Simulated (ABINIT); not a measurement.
# WN2 (P-6m2): G0W0 in ABINIT against the bands in the self-energy, part 2 of 2

How does the gap of WN2 (P-6m2) converge in the bands in the self-energy?

ABINIT 10.8.3; LDA and many-body steps on it, plane waves. Known limits of the many-body steps: not at the basis limit; no spin-orbit coupling; coarse k mesh.

So far. Step 2 (Screening, 3×3×4 mesh, 58 bands, screening to 176.9 eV): Local fields lower ε∞ by 9 %. On a Γ-centred mesh this coarse the value itself is usually too large, while a short band sum pulls it down.

## 4. 23 bands

Level of this step: G0W0 on LDA, plane waves, norm-conserving pseudopotentials (ABINIT).

The self-energy is evaluated for the states that the input lists, and the levels follow from it, in one-shot runs by the linearised quasiparticle equation.

run.abi

```
acell 3*1.0 Angstrom
rprim 
  2.916411721865 -0.000000000017 0.000000000000
  -1.458205860918 2.525686639039 0.000000000000
  0.000000000000 0.000000000000 3.901108730000
ntypat 2
znucl 74 7
natom 3
typat 1 2 2
xred 
  0.666666666667 0.333333333333 0.500000000000
  0.000000000000 -0.000000000000 0.818249040000
  0.000000000000 -0.000000000000 0.181750960000
pp_dirpath "pseudos"
pseudos "W.upf, N.upf"
ecut 36
ngkpt 3 3 4
nshiftk 1
shiftk 0 0 0
kptopt 1
chksymbreak 0
istwfk *1
occopt 1
irdwfk 1
optdriver 4
nband 23
gwcalctyp 0
ecutsigx 36
symsigma 1
nkptgw 3
kptgw 
  0.3333333333 0.3333333333 0.5000000000
  0.3333333333 0.3333333333 0.0000000000
  0.0000000000 0.0000000000 0.0000000000
bdgw 
  11 14
  11 14
  10 14
ecuteps 6.5
irdscr 1
ppmodel 1
indata_prefix "in"
outdata_prefix "out"
tmpdata_prefix "tmp"
```

Started as:

```console
> OMP_NUM_THREADS=1 mpirun -n 4 abinit run.abi > log
```

Log:

```text
.Version 10.8.3 of ABINIT. v10.8.2 released Aug 2026.

 Symmetries : space group P-6 m 2 (#187); Bravais hP (primitive hexag.)
[... echo of the input left out ...]
== DATASET  1 ==================================================================
-   mpi_nproc: 4, omp_nthreads: 1 (-1 if OMP is not activated)

--- !DatasetInfo
iteration_state: {dtset: 1, }
dimensions: {natom: 3, nkpt: 9, mband: 23, nsppol: 1, nspinor: 1, nspden: 1, mpw: 2041, }
cutoff_energies: {ecut:  36.0, pawecutdg:  -1.0, }
electrons: {nelect:   2.40000000E+01, charge:   0.00000000E+00, occopt:   1.00000000E+00, tsmear:   1.00000000E-02, }

 SIGMA: Calculation of the GW corrections

 Based on a program developped by R.W. Godby, V. Olevano, G. Onida, and L. Reining.
 Incorporated in ABINIT by V. Olevano, G.-M. Rignanese, and M. Torrent.
.Using double precision arithmetic ; gwpc =  8

[... cell and pseudopotentials left out ...]
--------------------------------------------------------------------------------

 ==== K-mesh for the wavefunctions ====
 Number of points in the irreducible wedge :     9
[... list of points left out ...]
 Together with 12 symmetry operations and time-reversal symmetry
 yields    36 points in the full Brillouin Zone.

 ==== Q-mesh for screening function ====
 Number of points in the irreducible wedge :     9
[... list of points left out ...]
 Together with 12 symmetry operations and time-reversal symmetry
 yields    36 points in the full Brillouin Zone.

 vcoul_init : cutoff-mode = AUXILIARY_FUNCTION
 q-points for optical limit:   1
     1)      0.000010    0.000020    0.000030
 setmesh: FFT mesh size selected  =    25x   25x   40
          total number of points  =        25000

 Number of electrons calculated from density =   24.0000; Expected =   24.0000
[...]
number of plane-waves for wavefunctions          2041
 number of bands                                    58
 number of q-points in IBZ                           9
 number of frequencies                               2
 number of real frequencies                          1
 number of imag frequencies                          1

 matrix elements of self-energy operator (all in [eV])

 Perturbative Calculation

--- !SelfEnergy_ee
iteration_state: {dtset: 1, }
kpoint     : [   0.333,    0.333,    0.500, ]
spin       : 1
KS_gap     :    1.652
QP_gap     :    2.045
Delta_QP_KS:    0.393
data: !SigmaeeData |
     Band     E0 <VxcDFT>   SigX SigC(E0)      Z dSigC/dE  Sig(E)    E-E0       E
       11  10.580 -15.275 -17.954   3.712   0.819  -0.221 -14.430   0.845  11.425
       12  14.224 -17.990 -18.782   2.652   0.817  -0.224 -16.471   1.520  15.743
       13  15.875 -17.786 -12.303  -3.154   0.821  -0.218 -15.873   1.913  17.788
[...]
--- !SelfEnergy_ee
iteration_state: {dtset: 1, }
kpoint     : [   0.333,    0.333,    0.000, ]
spin       : 1
KS_gap     :    2.046
QP_gap     :    2.816
Delta_QP_KS:    0.771
data: !SigmaeeData |
     Band     E0 <VxcDFT>   SigX SigC(E0)      Z dSigC/dE  Sig(E)    E-E0       E
[...]
--- !SelfEnergy_ee
iteration_state: {dtset: 1, }
kpoint     : [   0.000,    0.000,    0.000, ]
spin       : 1
KS_gap     :    2.511
QP_gap     :    3.181
Delta_QP_KS:    0.669
data: !SigmaeeData |
     Band     E0 <VxcDFT>   SigX SigC(E0)      Z dSigC/dE  Sig(E)    E-E0       E
[...]
13  15.556 -17.597 -12.717  -2.327   0.823  -0.215 -15.495   2.101  17.658
       14  15.556 -17.597 -12.717  -2.327   0.823  -0.215 -15.495   2.101  17.658

== END DATASET(S) ==============================================================
================================================================================

 -outvars: echo values of variables after computation  --------
           etotal      0.0000000000E+00
            nband          23
             nkpt           9
          spgroup         187
 [... the other variables as echoed above ...]

 Calculation completed.
```

It took 3.7 s on 4 MPI ranks of Arm Neoverse V1, shared host; peak memory 0.37 GiB.

This step gave:

```
G0W0 gap on the points computed              : 1.798 eV
starting gap on the mesh                     : 1.260 eV
k of the valence top                         : 0.3333, 0.3333, 0.5
k of the conduction bottom                   : 0.3333, 0.3333, 0
Z at the valence top                         : 0.817
Z at the conduction bottom                   : 0.827
least direct G0W0 gap on the computed points : 2.045 eV
```

The gap on the mesh goes from 1.26 eV to 1.80 eV, a correction of +0.54 eV.

## 5. 39 bands

run.abi, as its differences from that of step 4:

```diff
@@ -25,3 +25,3 @@
 optdriver 4
-nband 23
+nband 39
 gwcalctyp 0
```

Log:

```text
.Version 10.8.3 of ABINIT. v10.8.2 released Aug 2026.

 Symmetries : space group P-6 m 2 (#187); Bravais hP (primitive hexag.)
[... echo of the input left out ...]
== DATASET  1 ==================================================================
-   mpi_nproc: 4, omp_nthreads: 1 (-1 if OMP is not activated)

--- !DatasetInfo
iteration_state: {dtset: 1, }
dimensions: {natom: 3, nkpt: 9, mband: 39, nsppol: 1, nspinor: 1, nspden: 1, mpw: 2041, }
cutoff_energies: {ecut:  36.0, pawecutdg:  -1.0, }
[...]
Band     E0 <VxcDFT>   SigX SigC(E0)      Z dSigC/dE  Sig(E)    E-E0       E
[...]
13  15.556 -17.597 -12.717  -3.053   0.815  -0.226 -16.108   1.489  17.045
       14  15.556 -17.597 -12.717  -3.053   0.815  -0.226 -16.108   1.489  17.045

== END DATASET(S) ==============================================================
================================================================================

 -outvars: echo values of variables after computation  --------
           etotal      0.0000000000E+00
            nband          39
             nkpt           9
          spgroup         187
 [... the other variables as echoed above ...]

 Calculation completed.
```

Elapsed: 4.4 s, on 4 MPI ranks; peak memory 0.38 GiB.

Numbers from this step:

| Property | Result |
| --- | --- |
| G0W0 gap on the points computed | 1.728 eV |
| starting gap on the mesh | 1.260 eV |
| k of the valence top | 0.3333, 0.3333, 0.5 |
| k of the conduction bottom | 0.3333, 0.3333, 0 |
| least direct G0W0 gap on the computed points | 2.074 eV |

Against the run before, the gap moves by −0.070 eV.

## 6. 58 bands

run.abi, as its differences from that of step 5:

```diff
@@ -25,3 +25,3 @@
 optdriver 4
-nband 39
+nband 58
 gwcalctyp 0
```

Log:

```text
.Version 10.8.3 of ABINIT. v10.8.2 released Aug 2026.

 Symmetries : space group P-6 m 2 (#187); Bravais hP (primitive hexag.)
[... echo of the input left out ...]
== DATASET  1 ==================================================================
-   mpi_nproc: 4, omp_nthreads: 1 (-1 if OMP is not activated)

--- !DatasetInfo
iteration_state: {dtset: 1, }
dimensions: {natom: 3, nkpt: 9, mband: 58, nsppol: 1, nspinor: 1, nspden: 1, mpw: 2041, }
cutoff_energies: {ecut:  36.0, pawecutdg:  -1.0, }
[...]
Band     E0 <VxcDFT>   SigX SigC(E0)      Z dSigC/dE  Sig(E)    E-E0       E
[...]
13  15.556 -17.597 -12.717  -3.417   0.813  -0.231 -16.408   1.189  16.745
       14  15.556 -17.597 -12.717  -3.417   0.813  -0.231 -16.408   1.189  16.745

== END DATASET(S) ==============================================================
================================================================================

 -outvars: echo values of variables after computation  --------
           etotal      0.0000000000E+00
            nband          58
             nkpt           9
          spgroup         187
 [... the other variables as echoed above ...]

 Calculation completed.
```

Run time: 5.3 s. Hardware: 4 MPI ranks; peak memory 0.39 GiB.

Numbers from this step:

```
G0W0 gap on the points computed              : 1.733 eV
starting gap on the mesh                     : 1.260 eV
k of the valence top                         : 0.3333, 0.3333, 0.5
k of the conduction bottom                   : 0.3333, 0.3333, 0
least direct G0W0 gap on the computed points : 2.074 eV
```

Against the run before, the gap moves by +0.005 eV.

## 7. Side by side

Times are wall times on 4 MPI ranks of Arm Neoverse V1, shared host, good to a factor of about two. A run's time includes the screening step that it read.

| run | mesh | bands | screening cutoff (eV) | DFT gap (eV) | gap on the mesh (eV) | direct (eV) | ε∞ used | time |
| --- | --- | --- | --- | --- | --- | --- | --- | --- |
| 20 bands | 3×3×4 | 20 | 176.9 | 1.260 | 1.841 | 2.053 | 16.90 | 12 s |
| 23 bands | 3×3×4 | 23 | 176.9 | 1.260 | 1.798 | 2.045 | 16.90 | 12 s |
| 39 bands | 3×3×4 | 39 | 176.9 | 1.260 | 1.728 | 2.074 | 16.90 | 13 s |
| 58 bands | 3×3×4 | 58 | 176.9 | 1.260 | 1.733 | 2.074 | 16.90 | 14 s |

## 8. Outcome

- 20 bands: 1.841 eV
- 23 bands: 1.798 eV
- 39 bands: 1.728 eV
- 58 bands: 1.733 eV
- known limits: not at the basis limit; no spin-orbit coupling; coarse k mesh

What this shows: The setting moved: bands in the self-energy. From 20 bands to 58 bands the gap moves by −0.11 eV. It holds to 0.03 eV from 39 bands on. Bands and screening cutoff are coupled, so a series along one setting does not show full convergence. Bands and cutoff are finite, so the gap is not at the basis limit. The miss can reach some tenths of an eV and take either sign; the mesh is an error of its own. In the G0W0 runs levels were corrected at 3 k points alone, so a gap called «on the mesh» is the least over those, and an edge elsewhere would be missed. The 3×3×4 mesh is coarse for this cell, which bears on the long-range parts of exchange and screening. The many-body steps are scalar-relativistic: spin-orbit coupling is not in them.

[Paths, hosts, dates, memory and timing lines, banners, echoed tables and standing remarks are left out of the program output.]

[Logs are printed without paths, hosts, clocks, repeated set-up lines and the standing remarks that a program may print on its own settings, such as how far it seeks lower states.]

[Runs of the session that timed out or met a known fault of the program may be left out.]

[Hosts, paths, dates, database ids (printed as entryN), source tags and the programs' standing remarks are cut or masked in the printed files.]

[G0W0 gaps are taken among the corrected bands and points alone; a level outside them can change the order at an edge.]

[Where the unnamed code stands beside ABINIT at settings called matched, ABINIT's density can come from a denser mesh and the files from another edition; pairs whose starting gaps differed by over 0.03 eV were left out, so agreement reads better than it is.]
